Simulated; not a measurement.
# LiF (Fm-3m): S_F, q = 0

One charge state (0) of a substitutional impurity in LiF (Fm-3m), run in a cell of 54 host atoms with 1 F taken out and 1 S put in.

Main program and level: unnamed code; plane-wave PAW DFT, PBEsol; relaxation and single points of a defect supercell.

### Step 1. Set-up

The cell holds 54 atoms: 27 Li, 26 F and 1 S. Cell: a = 8.499 Å, b = 8.499 Å, c = 8.499 Å, α = 60.0°, β = 60.0°, γ = 60.0°. It derives from LiF (space group Fm-3m). Nearest the centre at fractional (0.500, 0.500, 0.500): S28 at 0.00 Å, Li29 at 2.00 Å, Li35 at 2.00 Å, Li51 at 2.00 Å, Li47 at 2.00 Å, Li45 at 2.00 Å, Li33 at 2.00 Å, F12 at 2.83 Å.

The host's dielectric constants go in as inputs: 2.09 for the electrons alone, 9.46 with the ions, from a response run on this crystal (DFPT, PBEsol) at that run's own cell.

The cell's shortest repeat is 8.5 Å.

The run is spin-polarised, with the moment locked to 1 μB.

### Step 2. Relaxing the atoms, PBEsol

Each atom starts 0.05 Å or so off its site in a random direction: a symmetric start keeps its symmetry, and would miss off-centre moves and Jahn–Teller distortions. Forces are taken at one point at (¼, ¼, ¼). The electron count is odd, so at least one spin is unpaired; this run locks the moment at 1 μB.

File q0_M1.relax/input.yaml:

```yaml
crystal:
  lattice:
    - [0.0, 6.00988155, 6.00988155]
    - [6.00988155, 0.0, 6.00988155]
    - [6.00988155, 6.00988155, 0.0]
  atoms:
    - { symbol: Li, position: [0.0, 0.0, 0.0] }
    - { symbol: F, position: [0.16666667, 0.16666667, 0.16666667] }
    - { symbol: Li, position: [0.0, 0.0, 0.33333333] }
    - { symbol: F, position: [0.16666667, 0.16666667, 0.5] }
    - { symbol: Li, position: [0.0, 0.0, 0.66666667] }
    - { symbol: F, position: [0.16666667, 0.16666667, 0.83333333] }
    - { symbol: Li, position: [0.0, 0.33333333, 0.0] }
    - { symbol: F, position: [0.16666667, 0.5, 0.16666667] }
    - { symbol: Li, position: [0.0, 0.33333333, 0.33333333] }
    - { symbol: F, position: [0.16666667, 0.5, 0.5] }
    - { symbol: Li, position: [0.0, 0.33333333, 0.66666667] }
    - { symbol: F, position: [0.16666667, 0.5, 0.83333333] }
    - { symbol: Li, position: [0.0, 0.66666667, 0.0] }
    - { symbol: F, position: [0.16666667, 0.83333333, 0.16666667] }
    - { symbol: Li, position: [0.0, 0.66666667, 0.33333333] }
    - { symbol: F, position: [0.16666667, 0.83333333, 0.5] }
    - { symbol: Li, position: [0.0, 0.66666667, 0.66666667] }
    - { symbol: F, position: [0.16666667, 0.83333333, 0.83333333] }
    - { symbol: Li, position: [0.33333333, 0.0, 0.0] }
    - { symbol: F, position: [0.5, 0.16666667, 0.16666667] }
    - { symbol: Li, position: [0.33333333, 0.0, 0.33333333] }
    - { symbol: F, position: [0.5, 0.16666667, 0.5] }
    - { symbol: Li, position: [0.33333333, 0.0, 0.66666667] }
    - { symbol: F, position: [0.5, 0.16666667, 0.83333333] }
    - { symbol: Li, position: [0.33333333, 0.33333333, 0.0] }
    - { symbol: F, position: [0.5, 0.5, 0.16666667] }
    - { symbol: Li, position: [0.33333333, 0.33333333, 0.33333333] }
    - { symbol: S, position: [0.5, 0.5, 0.5] }
    - { symbol: Li, position: [0.33333333, 0.33333333, 0.66666667] }
    - { symbol: F, position: [0.5, 0.5, 0.83333333] }
    - { symbol: Li, position: [0.33333333, 0.66666667, 0.0] }
    - { symbol: F, position: [0.5, 0.83333333, 0.16666667] }
    - { symbol: Li, position: [0.33333333, 0.66666667, 0.33333333] }
    - { symbol: F, position: [0.5, 0.83333333, 0.5] }
    - { symbol: Li, position: [0.33333333, 0.66666667, 0.66666667] }
    - { symbol: F, position: [0.5, 0.83333333, 0.83333333] }
    - { symbol: Li, position: [0.66666667, 0.0, 0.0] }
    - { symbol: F, position: [0.83333333, 0.16666667, 0.16666667] }
    - { symbol: Li, position: [0.66666667, 0.0, 0.33333333] }
    - { symbol: F, position: [0.83333333, 0.16666667, 0.5] }
    - { symbol: Li, position: [0.66666667, 0.0, 0.66666667] }
    - { symbol: F, position: [0.83333333, 0.16666667, 0.83333333] }
    - { symbol: Li, position: [0.66666667, 0.33333333, 0.0] }
    - { symbol: F, position: [0.83333333, 0.5, 0.16666667] }
    - { symbol: Li, position: [0.66666667, 0.33333333, 0.33333333] }
    - { symbol: F, position: [0.83333333, 0.5, 0.5] }
    - { symbol: Li, position: [0.66666667, 0.33333333, 0.66666667] }
    - { symbol: F, position: [0.83333333, 0.5, 0.83333333] }
    - { symbol: Li, position: [0.66666667, 0.66666667, 0.0] }
    - { symbol: F, position: [0.83333333, 0.83333333, 0.16666667] }
    - { symbol: Li, position: [0.66666667, 0.66666667, 0.33333333] }
    - { symbol: F, position: [0.83333333, 0.83333333, 0.5] }
    - { symbol: Li, position: [0.66666667, 0.66666667, 0.66666667] }
    - { symbol: F, position: [0.83333333, 0.83333333, 0.83333333] }
  host:
    repeats: [3, 3, 3]
    atoms:
      - { symbol: Li, position: [0.0, 0.0, 0.0] }
      - { symbol: F, position: [0.5, 0.5, 0.5] }
basis:
  ecutwfc: 420
  xc_grid: 2
hamiltonian:
  xc: pbesol
  pseudopotentials: { kind: paw, paw: { folder: soft_1 }, xc_functional: pbe }
kpoints:
  mp_grid: { grid: [1, 1, 1], shift: [0.25, 0.25, 0.25] }
magnetization:
  spin_polarized: true
  initial_magnetization: 1
  spin_locking: { lock_magnetization: hard }
scf:
  occupations: { method: fixed }
  max_iter: 80
output:
  forces: true
  charged_corrections:
    epsilon: 2.09
    static_epsilon: 9.46
    defect_position: [0.5, 0.5, 0.5]
relax:
  f_tol: 0.02
  max_steps: 80
  random_displacement: { amplitude: 0.05, seed: 8872 }
checkpoint:
  write: "../q0_M1.relax.run"
  compress: false
  write_wavefunctions: true
  write_every: 100000
```

Command:

```sh
> dft run input.yaml --threads 4 --pin off --max-ram 7536MiB --backend cpu --events-out ev --progress --plain --runs-dir out
```

Numbers of over 12 decimals in the logs are rounded to 6 here.

Output:

```text
[... repeated set-up lines and file paths are left out, and long positions are rounded to six places ...]
Engine: dft, aarch64-unknown-linux-gnu
Pseudopotentials: kind: paw
Pseudopotential: Li, paw, valence charge 3, recommended cutoff 420 eV (normal), soft_1/Li.paw
Pseudopotential: F, paw, valence charge 7, recommended cutoff 420 eV (normal), soft_1/F.paw
Pseudopotential: S, paw, valence charge 6, recommended cutoff 420 eV (normal), soft_1/S.paw
Functional definition: PBEsol
  exchange = pbesol_x
  correlation = pbesol_c
Crystal: 54 atoms, lattice volume = 434.138 Å³
Basis set: ecut = 420 eV, 8441 PW (Γ), exchange–correlation on 120×120×120 points (8 copies of the dense FFT grid, shifted against one another)
Bands: 189, of which v1, the nominal top of the filled ones, is band 135 counted from 1 (134 counted from 0)
Symmetry: 1 space group operations
k-points: 1
Non-local potential: Li, projectors of the file, l = 0: 3, l = 1: 2, l = 2: 1
Non-local potential: F, projectors of the file, l = 0: 2, l = 1: 2, l = 2: 1
Non-local potential: S, projectors of the file, l = 0: 2, l = 1: 2, l = 2: 1
PAW form: soft (Blöchl's): semilocal exchange-correlation on the pseudo side does not see the compensation charge
PAW frozen core: F, regenerated for the run's functional, and the local potential with it (the file was generated under x = pbe(κ = 0.804, μ = 0.219515), c = pbe(β = 0.066725))
PAW frozen core: S, regenerated for the run's functional, and the local potential with it (the file was generated under x = pbe(κ = 0.804, μ = 0.219515), c = pbe(β = 0.066725))
PAW one-centre angular grid: Li, 110 points (default); XC on 64 Gauss nodes
PAW one-centre angular grid: F, 110 points (default); XC on 64 Gauss nodes
PAW one-centre angular grid: S, 110 points (default); XC on 64 Gauss nodes
Initial density: superposition of atomic densities (chi_scale 0.1, normalization cell, long waves kept (reshape's long-wave potential 0.53 eV rms))
Starting moments: Σ|m| = 1 μB on 54 of 54 sites
Initial wavefunctions: pseudopotential atomic-orbital guess
Functional: x = pbesol(κ = 0.804, μ = 0.123457), c = pbesol(β = 0.046)
SCF iter   1: F=—  HF=-27260.232588 eV  |F-HF|=—  |Δ(HF+E_count)|=         —  Δρ=4.48e-2 (↑3.72e-2 ↓4.48e-2)  dr2=3.68e1  dr2_m=2.56e-1  M=1.000 μB ∫|m|=1.026 μB  β_m=0.30  ethr=3.10e-3  ⟨swp⟩=6.0  Hψ=1152  notcnv=0  defer=102
preconditioner: auto → Resta (q_TF=auto, 2.519 Å⁻¹)  ε∞=2.9  [insulator: Δε(μ)=0.067 eV  Ē_g=18.958 eV  n_scr=112 (ndim 8)  ℏωp=26.1 eV  f_vac=0.000  ε∞_Penn≈2.9]
spin=Collinear: Resta preconditioning applied to the charge; magnetization (m = ρ↑ − ρ↓) channel mixes plain (no charge-response kernel on spin).
SCF iter   2: F=—  HF=-27254.716476 eV  |F-HF|=—  |Δ(HF+E_count)|=    5.52e0  Δρ=2.80e-2 (↑2.27e-2 ↓2.80e-2)  dr2=1.10e1  dr2_m=2.52e-1  M=1.000 μB ∫|m|=1.056 μB  β_m=0.43  ethr=3.10e-3  ⟨swp⟩=3.0  Hψ=575  notcnv=0  defer=100
SCF iter   3: F=—  HF=-27254.643951 eV  |F-HF|=—  |Δ(HF+E_count)|=   7.25e-2  Δρ=2.16e-2 (↑1.35e-2 ↓2.16e-2)  dr2=3.14e0  dr2_m=2.52e-1  M=1.000 μB ∫|m|=1.082 μB  β_m=0.43  ethr=3.10e-3  ⟨swp⟩=3.0  Hψ=603  notcnv=0  defer=103
SCF iter   4: F=—  HF=-27254.504857 eV  |F-HF|=—  |Δ(HF+E_count)|=   1.39e-1  Δρ=1.23e-2 (↑6.62e-3 ↓1.23e-2)  dr2=8.89e-1  dr2_m=1.13e-1  M=1.000 μB ∫|m|=1.064 μB  β_m=0.47  ethr=1.17e-3  ⟨swp⟩=2.0  Hψ=603  notcnv=0  defer=104
SCF iter   5: F=—  HF=-27254.543175 eV  |F-HF|=—  |Δ(HF+E_count)|=   3.83e-2  Δρ=6.87e-3 (↑2.98e-3 ↓6.87e-3)  dr2=2.24e-1  dr2_m=4.53e-2  M=1.000 μB ∫|m|=1.067 μB  β_m=0.62  ethr=3.30e-4  ⟨swp⟩=3.0  Hψ=477  notcnv=0  defer=105
SCF iter   6: F=—  HF=-27254.583904 eV  |F-HF|=—  |Δ(HF+E_count)|=   4.07e-2  Δρ=4.82e-3 (↑1.26e-3 ↓4.82e-3)  dr2=9.72e-2  dr2_m=2.07e-2  M=1.000 μB ∫|m|=1.074 μB  β_m=0.54  ethr=8.31e-5  ⟨swp⟩=2.0  Hψ=561  notcnv=0  defer=105
SCF iter   7: F=—  HF=-27254.583541 eV  |F-HF|=—  |Δ(HF+E_count)|=   3.63e-4  Δρ=1.85e-3 (↑5.70e-4 ↓1.85e-3)  dr2=1.28e-2  dr2_m=4.11e-3  M=1.000 μB ∫|m|=1.077 μB  β_m=0.57  ethr=3.61e-5  ⟨swp⟩=2.5  Hψ=373  notcnv=0  defer=105
SCF iter   8: F=—  HF=-27254.587426 eV  |F-HF|=—  |Δ(HF+E_count)|=   3.88e-3  Δρ=8.16e-4 (↑2.46e-4 ↓8.16e-4)  dr2=2.38e-3  dr2_m=8.76e-4  M=1.000 μB ∫|m|=1.082 μB  β_m=0.74  ethr=4.77e-6  ⟨swp⟩=3.0  Hψ=538  notcnv=0  defer=105
SCF iter   9: F=—  HF=-27254.588946 eV  |F-HF|=—  |Δ(HF+E_count)|=   1.52e-3  Δρ=1.58e-4 (↑1.18e-4 ↓1.58e-4)  dr2=1.92e-4  dr2_m=1.39e-5  M=1.000 μB ∫|m|=1.085 μB  β_m=0.70  ethr=8.86e-7  ⟨swp⟩=2.5  Hψ=581  notcnv=0  defer=105
SCF iter  10: F=—  HF=-27254.588923 eV  |F-HF|=—  |Δ(HF+E_count)|=   2.24e-5  Δρ=1.02e-4 (↑3.12e-5 ↓1.02e-4)  dr2=4.63e-5  dr2_m=1.18e-5  M=1.000 μB ∫|m|=1.085 μB  β_m=0.77  ethr=7.14e-8  ⟨swp⟩=2.0  Hψ=500  notcnv=0  defer=105
SCF iter  11: F=—  HF=-27254.588930 eV  |F-HF|=—  |Δ(HF+E_count)|=   7.01e-6  Δρ=5.86e-5 (↑1.74e-5 ↓5.86e-5)  dr2=1.58e-5  dr2_m=3.16e-6  M=1.000 μB ∫|m|=1.085 μB  β_m=0.72  ethr=1.72e-8  ⟨swp⟩=2.5  Hψ=450  notcnv=0  defer=105
SCF iter  12: F=—  HF=-27254.588930 eV  |F-HF|=—  |Δ(HF+E_count)|=   6.87e-7  Δρ=2.81e-5 (↑6.30e-6 ↓2.81e-5)  dr2=3.22e-6  dr2_m=8.10e-7  M=1.000 μB ∫|m|=1.086 μB  β_m=0.86  ethr=3.72e-9  ⟨swp⟩=3.5  Hψ=900  notcnv=0
SCF iter  13: F=—  HF=-27254.588930 eV  |F-HF|=—  |Δ(HF+E_count)|=   2.27e-7  Δρ=1.55e-5 (↑3.79e-6 ↓1.55e-5)  dr2=9.92e-7  dr2_m=2.34e-7  M=1.000 μB ∫|m|=1.086 μB  β_m=0.87  ethr=1.20e-9  ⟨swp⟩=3.0  Hψ=818  notcnv=0
SCF iter  14: F=—  HF=-27254.588930 eV  |F-HF|=—  |Δ(HF+E_count)|=   4.70e-8  Δρ=1.26e-5 (↑3.99e-6 ↓1.26e-5)  dr2=6.98e-7  dr2_m=1.38e-7  M=1.000 μB ∫|m|=1.086 μB  β_m=0.76  ethr=3.69e-10  ⟨swp⟩=2.5  Hψ=733  notcnv=0
SCF iter  15: F=-27254.588930 eV  HF=-27254.588930 eV  |F-HF|=2.26e-9  |Δ(HF+E_count)|=   4.55e-8  Δρ=1.68e-6 (↑9.67e-7 ↓1.68e-6)  dr2=1.85e-8  dr2_m=2.38e-9  M=1.000 μB ∫|m|=1.086 μB  ethr=2.59e-10  ⟨swp⟩=2.5  Hψ=733  notcnv=0
SCF 1 converged in 15 iterations: F = -27254.588930 eV  dr2 = 1.85e-8
  greatest PAW one-centre occupation: 1.000 electrons in one spin orbital (limit 2), on the Li atom at site 28 (counted from 0), in its partial waves of l = 0
relax step   1: F+E_penalty+E_count = -27254.58892974 eV  Δ(F+E_penalty+E_count) = +0.000e0 eV  max|allowed force component| = 2.630e0 eV/Å  Δτ_max = 0.0000 Å  (15 SCF iters, dr2 threshold 1.00e-5 eV, accepted)
[... the SCF cycles and remarks between the steps are left out from here to the last step ...]
relax step   2: F+E_penalty+E_count = -27255.61939423 eV  Δ(F+E_penalty+E_count) = -1.030e0 eV  max|allowed force component| = 1.562e0 eV/Å  Δτ_max = 0.0917 Å  (7 SCF iters, dr2 threshold 1.00e-4 eV, accepted)
relax step   3: F+E_penalty+E_count = -27256.29974834 eV  Δ(F+E_penalty+E_count) = -6.804e-1 eV  max|allowed force component| = 1.794e-1 eV/Å  Δτ_max = 0.1961 Å  (6 SCF iters, dr2 threshold 1.00e-4 eV, accepted)
relax step   4: F+E_penalty+E_count = -27256.28496389 eV  Δ(F+E_penalty+E_count) = +1.478e-2 eV  max|allowed force component| = 2.208e-1 eV/Å  Δτ_max = 0.1553 Å  (11 SCF iters, dr2 threshold 2.01e-6 eV, rejected (line search))
relax step   5: F+E_penalty+E_count = -27256.34892825 eV  Δ(F+E_penalty+E_count) = -4.918e-2 eV  max|allowed force component| = 2.786e-2 eV/Å  Δτ_max = 0.0742 Å  (10 SCF iters, accepted)
relax step   6: F+E_penalty+E_count = -27256.34988309 eV  Δ(F+E_penalty+E_count) = -9.548e-4 eV  max|allowed force component| = 1.829e-2 eV/Å  Δτ_max = 0.0059 Å  (7 SCF iters, accepted)
relax step   7: F+E_penalty+E_count = -27256.35054162 eV  Δ(F+E_penalty+E_count) = -6.585e-4 eV  max|allowed force component| = 1.637e-2 eV/Å  Δτ_max = 0.0055 Å  (7 SCF iters, accepted)
relax step   8: F+E_penalty+E_count = -27256.35179476 eV  Δ(F+E_penalty+E_count) = -1.253e-3 eV  max|allowed force component| = 2.419e-2 eV/Å  Δτ_max = 0.0241 Å  (9 SCF iters, accepted)
relax step   9: F+E_penalty+E_count = -27256.35242156 eV  Δ(F+E_penalty+E_count) = -6.268e-4 eV  max|allowed force component| = 2.304e-2 eV/Å  Δτ_max = 0.0046 Å  (7 SCF iters, dr2 threshold 4.69e-7 eV, accepted)
relax step  10: F+E_penalty+E_count = -27256.35263119 eV  Δ(F+E_penalty+E_count) = -2.096e-4 eV  max|allowed force component| = 2.409e-2 eV/Å  Δτ_max = 0.0268 Å  (9 SCF iters, dr2 threshold 4.81e-7 eV, accepted)
relax step  11: F+E_penalty+E_count = -27256.35329260 eV  Δ(F+E_penalty+E_count) = -6.614e-4 eV  max|allowed force component| = 1.128e-2 eV/Å  Δτ_max = 0.0117 Å  (7 SCF iters, dr2 threshold 5.26e-7 eV, accepted)
iter 1 solved again at ethr=2.10e-11 eV; its pass at ethr=3.10e-3 eV (dr2=5.66e-8 eV) is discarded
SCF iter   1: F=—  HF=-27256.353293 eV  |F-HF|=—  |Δ(HF+E_count)|=         —  Δρ=2.63e-6 (↑2.20e-6 ↓2.63e-6)  dr2=5.65e-8  dr2_m=1.59e-9  M=1.000 μB ∫|m|=1.084 μB  β_m=0.30  ethr=2.10e-11  ⟨swp⟩=1.0  Hψ=880  notcnv=0  defer=92
SCF iter   2: F=-27256.353293 eV  HF=-27256.353293 eV  |F-HF|=2.64e-9  |Δ(HF+E_count)|=   1.13e-8  Δρ=9.66e-7 (↑7.99e-7 ↓9.66e-7)  dr2=7.73e-9  dr2_m=5.50e-10  M=1.000 μB ∫|m|=1.084 μB  ethr=2.10e-11  ⟨swp⟩=3.0  Hψ=700  notcnv=0
SCF 12 converged in 2 iterations: F = -27256.353293 eV  dr2 = 7.73e-9
relax step  12: F+E_penalty+E_count = -27256.35329262 eV  Δ(F+E_penalty+E_count) = -2.852e-8 eV  max|allowed force component| = 1.127e-2 eV/Å  Δτ_max = 0.0000 Å  (2 SCF iters, accepted)
NSCF: frozen V_eff on 1 k-points
the band table was solved once a step of the walk had ended and its energy, with any forces and stress, was formed, with the checks that follow a solve (1821 applications of the Hamiltonian). They found nothing against the state; [...]
SCF converged after 2 iterations
Magnetization: 1.0000 μB (135.0000 up, 134.0000 down)
Absolute magnetization: 1.0809 μB (∫|ρ↑−ρ↓|, with the PAW one-centre terms)
Spin contamination: 0.0025 ħ² per cell (⟨S²⟩ above its minimum at these occupations)
Per-site moments (μB) at R_I (Å): [(6.513520065031921e-6, 0.809949), (-7.328168796247626e-5, 0.820606), (7.993600067326307e-5, 0.814833), [... 51 left out ...]
Free energy (F): -27256.353293 eV
Harris-Foulkes:  -27256.353293 eV  (|F-HF|=2.64e-9)
Internal energy: -27256.353293 eV  (E = F + TS)
E sigma→0 (E₀):  -27256.353293 eV
Fermi energy:    4.144374 (↑ 3.873866, ↓ 4.144374) eV
--- Per-component energies (eV) ---
  E_band       = -3038.746817
  E_kinetic    = 5745.160897
  E_local      = -17110.167998  (includes V_loc(G=0)·N_el)
  E_nonlocal   = 1790.699991
  E_hartree    = 5935.672791
  E_xc         = -2333.528403
  E_vxc        = -2983.746661  (∫ρ·V_xc dr)
  E_paw        = -6360.236703  (= ΣΔE_a)
  E_vpaw       = -2352.064680  (= ΣTr[D̂ρ^β])
  E_aug_tail   = 0.025646  (compensation charges beyond the density's cutoff)
  E_ewald      = -14925.144973
  E_core_change = 1.165459  (= ΣΔE_core)
  E_smearing   = -0.000000  (= −TS)
  E_closure    = -0.000000  (closes the sum)
  Σ components = -27256.353293   (vs F -27256.353293, Δ=0.00e0)
--- Forces (eV/Å), atoms counted from 1 ---
  atom   1  Li     0.00025136     0.00040762    -0.00025689
  atom   2  F      0.00132085    -0.00354843     0.00115803
  [... 7 atoms left out ...]
  atom  10  F     -0.00408225    -0.00438208    -0.00598379
  [... 13 atoms left out ...]
  atom  24  F      0.00087603    -0.00560651     0.00030067
  [... 3 atoms left out ...]
  atom  28  S     -0.00202493    -0.00171020     0.00413751
  atom  29  Li     0.00230649    -0.01046647    -0.00275679
  [... 2 atoms left out ...]
  atom  32  F     -0.00117740     0.00515227    -0.00199366
  atom  33  Li     0.00849351     0.00443641    -0.01127448
  [... 1 atom left out ...]
  atom  35  Li    -0.00270480    -0.00497872     0.00182135
  [... 9 atoms left out ...]
  atom  45  Li     0.00276782     0.00613370     0.00138236
  [... 1 atom left out ...]
  atom  47  Li    -0.00723034    -0.00322573     0.00829759
  [... 3 atoms left out ...]
  atom  51  Li     0.00035423     0.01119090     0.00077615
  [... 3 atoms left out ...]
  max |Σ_I F_I| component: 8.63e-6 eV/Å
--- Band table (eV) ---
  k-point 0 ↑: bands = ["-38.9173", "-38.8968", "-38.8911", "-38.8817", [... 181 left out ...] "18.6454", "18.6501", "18.6807", "18.7536"]
  k-point 0 ↓: bands = ["-38.9167", "-38.8960", "-38.8910", "-38.8814", [... 181 left out ...] "18.6534", "18.6581", "18.7049", "18.8149"]
--- Relaxed structure (12 steps of the walk, 11 accepted, 0 SCFs on fresh bases) ---
  F+E_penalty+E_count = -27256.35329262 eV   max|allowed force component| = 1.127e-2 eV/Å
  atoms:
    - { symbol: Li, position: [-0.000365, -0.000159, -0.000278] }
    - { symbol: F, position: [0.163698, 0.166827, 0.167066] }
    [... 7 atoms left out ...]
    - { symbol: F, position: [0.161386, 0.499130, 0.498719] }
    [... 13 atoms left out ...]
    - { symbol: F, position: [0.499803, 0.155049, 0.844582] }
    [... 3 atoms left out ...]
    - { symbol: S, position: [0.499555, 0.499816, 0.499802] }
    - { symbol: Li, position: [0.326950, 0.304475, 0.682635] }
    [... 2 atoms left out ...]
    - { symbol: F, position: [0.499568, 0.844605, 0.154783] }
    - { symbol: Li, position: [0.327251, 0.682495, 0.303357] }
    [... 1 atom left out ...]
    - { symbol: Li, position: [0.327301, 0.684273, 0.685559] }
    [... 9 atoms left out ...]
    - { symbol: Li, position: [0.671752, 0.315306, 0.314012] }
    [... 1 atom left out ...]
    - { symbol: Li, position: [0.672382, 0.317289, 0.695738] }
    [... 3 atoms left out ...]
    - { symbol: Li, position: [0.672467, 0.695014, 0.316520] }
    [... 3 atoms left out ...]
```

It took 97 s on 4 threads of Arm Neoverse V1, shared host; peak memory 1.2 GiB; 6.3 min of CPU time.

Relaxation path:

| step | energy less that of the first step (eV) | largest force component (eV/Å) |
| --- | --- | --- |
| 1 | 0.0000 | 2.6304 |
| 2 | -1.0305 | 1.5622 |
| 3 | -1.7108 | 0.1794 |
| 4 | -1.6960 | 0.2208 |
| 5 | -1.7600 | 0.0279 |
| 6 | -1.7610 | 0.0183 |
| 7 | -1.7616 | 0.0164 |
| 8 | -1.7629 | 0.0242 |
| 9 | -1.7635 | 0.0230 |
| 10 | -1.7637 | 0.0241 |
| 11 | -1.7644 | 0.0113 |
| 12 | -1.7644 | 0.0113 |

Relaxation step 4 was tried and not accepted.

The atoms that moved most (Å, from the sites as typed, ahead of the random displacement, the mean shift of all atoms taken out):

| atom | dx | dy | dz | length |
| --- | --- | --- | --- | --- |
| Li45 | -0.222 | -0.082 | -0.075 | 0.248 |
| Li35 | 0.222 | 0.081 | 0.073 | 0.247 |
| Li33 | -0.082 | -0.213 | 0.062 | 0.236 |
| Li47 | 0.081 | 0.213 | -0.059 | 0.235 |
| Li29 | -0.075 | 0.061 | -0.209 | 0.230 |
| Li51 | 0.072 | -0.062 | 0.208 | 0.229 |
| F30 | 0.072 | 0.070 | 0.001 | 0.101 |
| F26 | -0.072 | -0.070 | -0.001 | 0.100 |

The largest force component ends at 0.0113 eV/Å, within the tolerance of 0.02 eV/Å. The energy fell by 1.76 eV, counted from the randomly displaced start.

Neighbours of S28 at the end:

| atom | distance (Å) |
| --- | --- |
| Li29 | 2.213 |
| Li51 | 2.214 |
| Li47 | 2.218 |
| Li33 | 2.219 |
| Li35 | 2.228 |
| Li45 | 2.228 |
| F16 | 2.859 |
| F40 | 2.859 |
| F12 | 2.868 |
| F44 | 2.869 |
| F10 | 2.882 |
| F46 | 2.882 |

(Continued in part 2 of 2.)

[Logs are printed without paths, hosts, clocks, repeated set-up lines and the standing remarks that a program may print on its own settings, such as how far it seeks lower states.]

[Hosts, paths, dates, database ids (printed as entryN), source tags and the programs' standing remarks are cut or masked in the printed files.]

[A defect's name tells the site on which it was built; relaxed atoms can leave that site.]

[For some hosts the program warned that the k-mesh of the response run may be too coarse for force constants and the static dielectric constant; such warnings are not shown here.]
